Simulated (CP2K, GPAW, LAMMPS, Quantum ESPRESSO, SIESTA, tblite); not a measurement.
# GPAW on glassy 62P2O5-33BaO-4SnO2 (mol %) (124 atoms): settings against a plane-wave reference

Wanted: GPAW inputs and outputs for glassy 62P2O5-33BaO-4SnO2 (mol %) (124 atoms), checked against a plane-wave reference.

Calculated with GPAW 26.7.0; the method is named at each step.

### Step 1. The structure

The cell holds 124 atoms: 30 P, 8 Ba, 1 Sn and 85 O. Cell: a = 12.213 Å, b = 12.213 Å, c = 12.213 Å, α = 90.0°, β = 90.0°, γ = 90.0°. 124 atoms (30 P, 8 Ba, 1 Sn, 85 O) placed at random at 3.14 g/cm³, melted at 4000 K for 10 ps at fixed volume with the Morse and Coulomb pair potential with partial charges (Pedone, Malavasi, Menziani, Cormack and Segre, J. Phys. Chem. B 110, 11780 (2006)). Quenched from 4000 K to 300 K at 50 K/ps and fixed volume, held 10 ps at zero pressure.

The yardstick, on the same geometry:

* method: Kohn-Sham DFT, PBE, SSSP efficiency 1.3.0 pseudopotentials, plane waves (Quantum ESPRESSO 7.5); sssp-pbe-1.3.0-efficiency, cutoffs 60/480 Ry, Γ point
* r.m.s. force component: 1.516 eV/Å
* longest force: 8.48 eV/Å
* pressure: 3.324 GPa
* gap (highest filled to lowest empty level): 1.2 eV
* time: 13 min on 4 MPI ranks of Arm Neoverse V1, shared host
* CPU time: 53 min

### Step 2. PBE, LCAO dzp, h 0.18 Å

Method: Kohn-Sham DFT, PBE, PAW, atomic orbitals (dzp).

run.py

```python
import numpy as np
from ase.io import read
from gpaw import GPAW, FermiDirac
from ase.parallel import parprint as print

atoms = read("structure.xyz")
atoms.calc = GPAW(
    mode="lcao",
    basis="dzp",
    h=0.18,
    xc="PBE",
    kpts={"size": (1, 1, 1), "gamma": True},
    occupations=FermiDirac(0.05),
    maxiter=200,
    symmetry={"point_group": False},
    txt="gpaw.txt",
)
energy = atoms.get_potential_energy(force_consistent=True)
forces = atoms.get_forces()
print(f"energy {energy:.6f} eV")
print("forces (eV/A)")
for i, (a, f) in enumerate(zip(atoms, forces)):
    print(f"{i:4d} {a.symbol:2s} {f[0]:10.5f} {f[1]:10.5f} {f[2]:10.5f}")
print(f"Fermi level {atoms.calc.get_fermi_level():.4f} eV")
for k in range(len(atoms.calc.get_ibz_k_points())):
    for s in range(atoms.calc.get_number_of_spins()):
        e = atoms.calc.get_eigenvalues(kpt=k, spin=s)
        n = np.searchsorted(e, atoms.calc.get_fermi_level())
        print(f"k {k} spin {s} levels about the Fermi level:", np.round(e[max(n - 6, 0):n], 4).tolist(), "|", np.round(e[n:n + 6], 4).tolist())
```

structure.xyz

```xyz
124
Lattice="12.21316 0.00000 0.00000 0.00000 12.21316 0.00000 0.00000 0.00000 12.21316" Properties=species:S:1:pos:R:3 pbc="T T T"
P 7.83596 9.85162 6.97249
P 5.46270 3.48735 7.17804
P 0.51686 2.60018 10.70789
P 10.05167 5.52487 6.98886
P 4.01825 8.06044 7.46969
P 8.35331 1.67565 1.33246
P 2.71804 10.64072 0.91562
P 2.69129 4.56736 6.50351
P 10.53813 3.65735 1.98720
P 1.61934 12.08419 9.49842
P 12.18519 11.86264 1.70239
P 6.32226 7.62345 5.49812
P 9.31107 4.99372 10.00514
P 1.11921 7.00730 3.45974
P 7.92549 2.27983 10.52323
P 10.28165 1.48121 6.57886
P 3.98662 5.87917 11.25406
P 3.19643 5.31798 2.01908
P 3.97416 1.17527 1.26357
P 2.24234 8.53700 10.99649
P 6.69525 6.79235 9.95055
P 8.04078 9.44566 10.05888
P 7.52844 4.68399 5.16751
P 1.87362 9.25220 5.52255
P 1.56695 5.13979 9.25367
P 8.44161 5.79795 2.33662
P 1.22009 2.69715 1.65085
P 7.83340 10.88852 1.54814
P 4.93436 2.79462 11.04277
P 8.06301 1.64462 4.52937
Ba 1.40512 0.65866 5.47540
Ba 10.13069 11.95571 10.34528
Ba 5.25068 11.13107 4.17666
Ba 11.80500 8.84050 8.44662
Ba 5.24519 11.97684 8.77247
Ba 10.67650 8.01501 0.28872
Ba 5.52499 8.25146 1.56255
Ba 10.34845 9.45457 4.08774
Sn 0.04360 3.82614 4.80905
O 5.43608 6.31640 10.70093
O 1.22754 2.69019 12.08700
O 2.31281 6.45978 2.59530
O 0.50721 5.77695 4.13452
O 11.96181 3.62071 1.46240
O 5.55076 1.97878 7.26720
O 2.71401 5.53122 10.29606
O 7.17230 8.20248 10.44360
O 9.03639 7.08534 2.77630
O 7.37003 8.57266 6.18645
O 8.00805 5.91691 10.12153
O 4.63978 9.11798 8.35270
O 6.41166 2.51970 10.75418
O 9.53811 4.82090 1.76615
O 2.06134 4.58348 7.93404
O 6.82777 0.92625 4.74628
O 2.85128 11.88768 10.39438
[... 64 atom lines left out ...]
O 11.22841 4.83092 6.33619
O 6.15580 8.15375 4.10631
O 7.91559 3.14941 4.77693
O 7.96078 1.12923 9.58000
```

Run with:

```
$ OMP_NUM_THREADS=1 mpirun -np 2 gpaw python run.py > output.txt
```

Output:

```text
energy -780.324896 eV
forces (eV/A)
   0 P    -0.04825    0.68540   -0.70851
   1 P     2.28615   -1.65229    6.40156
   2 P    -0.61196   -2.30506    0.60900
   3 P    -0.54962    0.46611   -2.64069
   4 P     0.37900   -0.83127    4.84540
   5 P    -4.35948    1.91165    3.40239
   6 P    -1.54174   -0.51088    2.50061
   7 P     0.52136    4.10114   -1.94618
   8 P     0.02569   -1.68106    3.07097
   9 P     2.09236   -1.03193    3.77922
  10 P    -2.94021   -0.33113   -0.12272
  11 P     0.96855    0.37293   -0.63649
  12 P    -1.69230    1.04663   -1.54065
  13 P    -4.40163   -0.51052   -1.17758
  14 P     0.68013   -1.97398    0.44847
  15 P    -0.56059    3.01106    4.40211
  16 P    -2.26711   -0.55906   -1.96497
  17 P    -2.64566   -3.98062    0.40357
  18 P     1.45906    0.26956    2.82670
  19 P    -3.00593   -2.08030   -4.76653
  20 P     1.47136   -0.20220   -8.50477
  21 P     0.29813    0.73115    0.09170
  22 P     2.32886   -0.01200    0.33753
  23 P     0.35190   -1.15958    0.29566
[...]
116 O     2.51273   -0.63350   -2.79573
 117 O     2.07315   -2.62675   -2.78110
 118 O    -1.28111    0.54774    0.21980
 119 O    -0.60673    0.07918   -0.91047
 120 O     1.95286   -0.99855    0.11846
 121 O    -0.88046    1.33977   -2.32805
 122 O     1.10848    2.33440   -0.43469
 123 O     0.45416   -0.42052   -1.21619
Fermi level 4.7854 eV
k 0 spin 0 levels about the Fermi level: [3.7346, 3.7592, 3.9477, 4.089, 4.0954, 4.3469] | [5.2233, 5.6269, 6.2186, 6.5141, 7.0412, 7.0663]
```

gpaw.txt:

```text
Input parameters:
  mode=LCAO(),
  basis={'default': 'dzp'},
  h=0.18,
  kpts=MonkhorstPack(size=(1, 1, 1), gamma=True),
  maxiter=200,
  occupations=Occupations(name='fermi-dirac', width=0.05, fixmagmom=False),
  symmetry=Symmetry(point_group=False),
  xc=XC(name='PBE')
Unit cell  # Å
| periodic |         x |         y |         z |   lengths |    angles |
|----------|-----------|-----------|-----------|-----------|-----------|
|      yes | 12.213160 |  0.000000 |  0.000000 | 12.213160 | 90.000000 |
|      yes |  0.000000 | 12.213160 |  0.000000 | 12.213160 | 90.000000 |
|      yes |  0.000000 |  0.000000 | 12.213160 | 12.213160 | 90.000000 |
Number of symmetries: 1
Symmetry operations  # r_c * U_cc + t_c -> r_c
|   | kind |            matrix            |
|---|------|------------------------------|
| 0 |  E   |  1, 0, 0,  0, 1, 0,  0, 0, 1 |
BZ-sampling:
  Number of BZ points: 1
  Number of IBZ points: 1
  Monkhorst-Pack size: [1, 1, 1]
  Monkhorst-Pack shift: [0, 0, 0]
[... lines left out ...]
        l=0, rc=2.2969 Bohr: 2s-dz split-valence wave
        l=1, rc=2.8906 Bohr: 2p-dz split-valence wave
        l=2, rc=5.3906 Bohr: d-type Gaussian polarization
      Number of RI-basis functions 0
Reference energy: -2390793.288753  # eV
eigensolver:
density mixing:
  MSR1-Mixer
occupation numbers:
  Fermi-Dirac:
    width: 0.0500  # eV
FastPoissonSolver using
    Stencil: 6*3+1=19 point O(h^6) finite-difference Laplacian
xc functional:
  name: PBE with 2 nearest neighbor stencil
interpolation: tri-quintic # 5. degree polynomial
convergence criteria:
- Maximum [total energy] change in last 3 cyles: 0.0005 eV / valence electron
- Maximum integral of absolute [dens]ity change: 0.0001 electrons / valence electron
- Maximum integral of absolute [eigenst]ate change: 4e-08 eV^2 / valence electron
maximum number of iterations: 200
SCF iterations
|iter     |      energy | eigst |  dens |
|---------|-------------|-------|-------|
|iter:   1| -879.669498 |      c|       |
|iter:   2| -855.159407 |      c| -0.83 |
|iter:   3| -780.375700 |      c| -0.88 |
|iter:   4| -780.321126 |      c| -1.51 |
|iter:   5| -780.408445c|      c| -1.82 |
|iter:   6| -780.328021c|      c| -2.21 |
|iter:   7| -780.325631c|      c| -2.85 |
|iter:   8| -780.324772c|      c| -3.19 |
|iter:   9| -780.324748c|      c| -3.84 |
|iter:  10| -780.324742c|      c| -4.22c|
Converged in 10 steps
Energy contributions relative to reference atoms: (reference = -2390793.288753)
Energy contributions:
  Kinetic:         820.292203
  Coulomb:        -604.440021
  Zero:              9.539359
  External:          0.000000
  Xc:            -1005.716129
  Entropy:          -0.000308
  Spinorbit:         0.000000
  ----------------------------
  Free energy:    -780.324896
  Extrapolated:   -780.324742
dipole moment: (-26.205316, 153.146449, -22.579630)  # |e|*Ang
Fermi level: 4.785
Eigenvalues  # (at kpt = [0.000, 0.000, 0.000])
| band index |      eig [eV] | occ [0-2] |
|------------|---------------|-----------|
|          0 |       -23.719 |     2.000 |
|        ... |               |           |
|        369 |         3.476 |     2.000 |
|        370 |         3.573 |     2.000 |
[...]
|        384 |         7.462 |     0.000 |
|        ... |               |           |
|        456 |        10.841 |     0.000 |
Gap: 0.876 eV
Transition (v -> c):
  (s=0, k=0, n=376, [0.00, 0.00, 0.00]) -> (s=0, k=0, n=377, [0.00, 0.00, 0.00])
No difference between direct/indirect transitions
```

Banners, paths, timers and routine set-up lines are dropped from the logs unmarked, and long logs keep their key lines alone; longer cuts are marked.

Numbers from this run, and their distance from the reference:

```yaml
r_m_s_force_component: 1.771 eV/Å
r_m_s_difference_of_force_components: 492.9 meV/Å
longest_difference_of_force_vectors: 1518 meV/Å
force_difference_over_r_m_s_force: 32.5 %
slope_of_forces_against_the_reference_s: 1.129
correlation_of_force_components: 0.9669
spacing_of_highest_filled_and_lowest_empty_level: 0.8764 eV
gap_difference: -0.3234 eV
```

This run lies far from the reference in forces at the same functional.

Length of the force difference by element (eV/Å):

```csv
element,atoms,mean,most
Ba,8,0.11,0.19
O,85,0.90,1.5
P,30,0.30,0.55
Sn,1,0.15,0.15
```

Levels nearest the highest filled one (eV from it): -0.61, -0.59, -0.40, -0.26, -0.25, 0.00, 0.88, 1.28, 1.87, 2.17, 2.69, 2.72.

The surroundings of Sn39, the only Sn atom, nearest first, numbered as they follow in the input and with coordinates relative to it.

| atom | x | y | z | distance (Å) | bonds | Fx | Fy | Fz (eV/Å) |
| --- | --- | --- | --- | --- | --- | --- | --- | --- |
| Sn39 | 0.00 | 0.00 | 0.00 | 0.00 | 6 | -1.76 | 0.70 | -0.73 |
| O95 | 1.68 | -0.18 | 0.95 | 1.93 | 3 | -0.03 | -3.66 | 0.05 |
| O89 | -1.50 | -0.10 | -1.29 | 1.98 | 2 | -1.95 | -0.09 | 0.64 |
| O121 | -1.03 | 1.00 | 1.53 | 2.10 | 2 | 1.95 | -1.00 | 0.12 |
| O43 | 0.46 | 1.95 | -0.67 | 2.12 | 2 | -0.41 | -0.93 | 0.76 |
| O70 | -0.78 | -1.78 | 0.96 | 2.16 | 3 | 3.97 | 1.09 | -3.16 |
| O69 | 1.02 | -1.15 | -1.56 | 2.19 | 3 | 0.52 | -0.50 | 1.78 |
| P8 | 2.65 | 0.74 | 1.69 | 3.23 | 4 | 0.52 | 4.10 | -1.95 |
| P9 | -1.72 | -0.17 | -2.82 | 3.31 | 4 | 0.03 | -1.68 | 3.07 |
| O44 | -0.29 | -0.21 | -3.35 | 3.37 | 2 | 0.23 | 1.62 | -2.45 |

Atoms are counted from 1 here, from 0 in the log.

Forces lie 33 % from the reference's.

The difference per atom is largest on O (0.90 eV/Å on average, against 0.30 on P).

### Step 3. PBE, LCAO dzp, h 0.18 Å, other mixer settings

Method: Kohn-Sham DFT, PBE, PAW, atomic orbitals (dzp).

run.py: that of step 2 with these lines changed.

```diff
@@ -2,3 +2,3 @@
 from ase.io import read
-from gpaw import GPAW, FermiDirac
+from gpaw import GPAW, FermiDirac, Mixer
 from ase.parallel import parprint as print
@@ -13,2 +13,3 @@
     occupations=FermiDirac(0.05),
+    mixer=Mixer(0.1, 5, 50),
     maxiter=200,
```

structure.xyz is that of step 2.

Run with:

```
$ OMP_NUM_THREADS=1 mpirun -np 4 gpaw python run.py > output.txt
```

Output:

```text
energy -780.324896 eV
forces (eV/A)
   0 P    -0.04783    0.68731   -0.71050
   1 P     2.28658   -1.65406    6.40504
   2 P    -0.61534   -2.30536    0.60969
   3 P    -0.54823    0.46941   -2.64306
   4 P     0.37907   -0.83135    4.84831
   5 P    -4.36331    1.91546    3.40306
   6 P    -1.54094   -0.51194    2.50332
   7 P     0.52058    4.10424   -1.94910
   8 P     0.02812   -1.68031    3.07244
   9 P     2.09372   -1.03416    3.77840
  10 P    -2.94136   -0.33246   -0.12199
  11 P     0.96842    0.37473   -0.63851
  12 P    -1.69045    1.04899   -1.53740
  13 P    -4.40425   -0.51035   -1.17834
  14 P     0.68113   -1.97808    0.44892
  15 P    -0.56079    3.01175    4.40383
  16 P    -2.26787   -0.55872   -1.96280
  17 P    -2.64259   -3.98181    0.40587
  18 P     1.45910    0.26847    2.83046
  19 P    -3.00970   -2.08070   -4.76841
  20 P     1.47287   -0.20060   -8.50832
  21 P     0.29979    0.73371    0.09251
  22 P     2.32823   -0.01246    0.33658
  23 P     0.35227   -1.15694    0.29580
[...]
116 O     2.51400   -0.63463   -2.79802
 117 O     2.07350   -2.62525   -2.78143
 118 O    -1.28103    0.54733    0.21800
 119 O    -0.60632    0.08124   -0.91151
 120 O     1.95325   -0.99779    0.11863
 121 O    -0.88027    1.34069   -2.32790
 122 O     1.10884    2.33324   -0.43436
 123 O     0.45321   -0.41905   -1.21360
Fermi level 4.7851 eV
k 0 spin 0 levels about the Fermi level: [3.7346, 3.759, 3.9476, 4.0889, 4.0953, 4.3467] | [5.223, 5.6266, 6.2183, 6.5138, 7.0411, 7.0659]
```

gpaw.txt:

```text
Input parameters:
  mode=LCAO(),
  basis={'default': 'dzp'},
  h=0.18,
  kpts=MonkhorstPack(size=(1, 1, 1), gamma=True),
  maxiter=200,
  mixer=Pulay(name='pulay', nmaxold=5, beta=0.1, weight=50, sigma=0.015, g_ss=None),
  occupations=Occupations(name='fermi-dirac', width=0.05, fixmagmom=False),
  symmetry=Symmetry(point_group=False),
  xc=XC(name='PBE')
Unit cell  # Å
[... lines left out ...]
  Fermi-Dirac:
[... lines left out ...]
convergence criteria:
- Maximum [total energy] change in last 3 cyles: 0.0005 eV / valence electron
[... lines left out ...]
Converged in 15 steps
[... lines left out ...]
  Coulomb:        -604.723227
  Zero:              9.576543
  External:          0.000000
  Xc:            -1005.696838
  Entropy:          -0.000309
  Spinorbit:         0.000000
  ----------------------------
  Free energy:    -780.324896
  Extrapolated:   -780.324742
dipole moment: (-26.205241, 153.146702, -22.579722)  # |e|*Ang
Fermi level: 4.785
Eigenvalues  # (at kpt = [0.000, 0.000, 0.000])
| band index |      eig [eV] | occ [0-2] |
|------------|---------------|-----------|
|          0 |       -23.719 |     2.000 |
|        ... |               |           |
|        369 |         3.476 |     2.000 |
|        370 |         3.573 |     2.000 |
[...]
|        384 |         7.462 |     0.000 |
|        ... |               |           |
|        456 |        10.841 |     0.000 |
Gap: 0.876 eV
Transition (v -> c):
  (s=0, k=0, n=376, [0.00, 0.00, 0.00]) -> (s=0, k=0, n=377, [0.00, 0.00, 0.00])
No difference between direct/indirect transitions
```

Against the reference:

```
r.m.s. force component                           : 1.772 eV/Å
r.m.s. difference of force components            : 492.7 meV/Å
longest difference of force vectors              : 1516 meV/Å
force difference over r.m.s. force               : 32.49 %
slope of forces against the reference's          : 1.13
correlation of force components                  : 0.967
gap (highest filled to lowest empty level) : 0.8763 eV
gap difference                                   : -0.3235 eV
energy less the same-level run's                 : 0 meV/atom
r.m.s. force difference from the same-level run  : 1.459 meV/Å
```

This run lies far from the reference in forces at the same functional.

Against the first run (33 %), the force difference from the reference is 32 % (15 SCF steps against 10): another solver or mixer reaches the same state.

The difference per atom is largest on O (0.90 eV/Å on average, against 0.30 on P).

(Continued in part 2 of 2.)

[Also dropped from logs without a mark: logging warnings of Python, and SIESTA's first energy breakdown and zero terms.]

[Logs are printed without paths, hosts, clocks, repeated set-up lines and the standing remarks that a program may print on its own settings, such as how far it seeks lower states.]

[Hosts, paths, dates, database ids (printed as entryN), source tags and the programs' standing remarks are cut or masked in the printed files.]
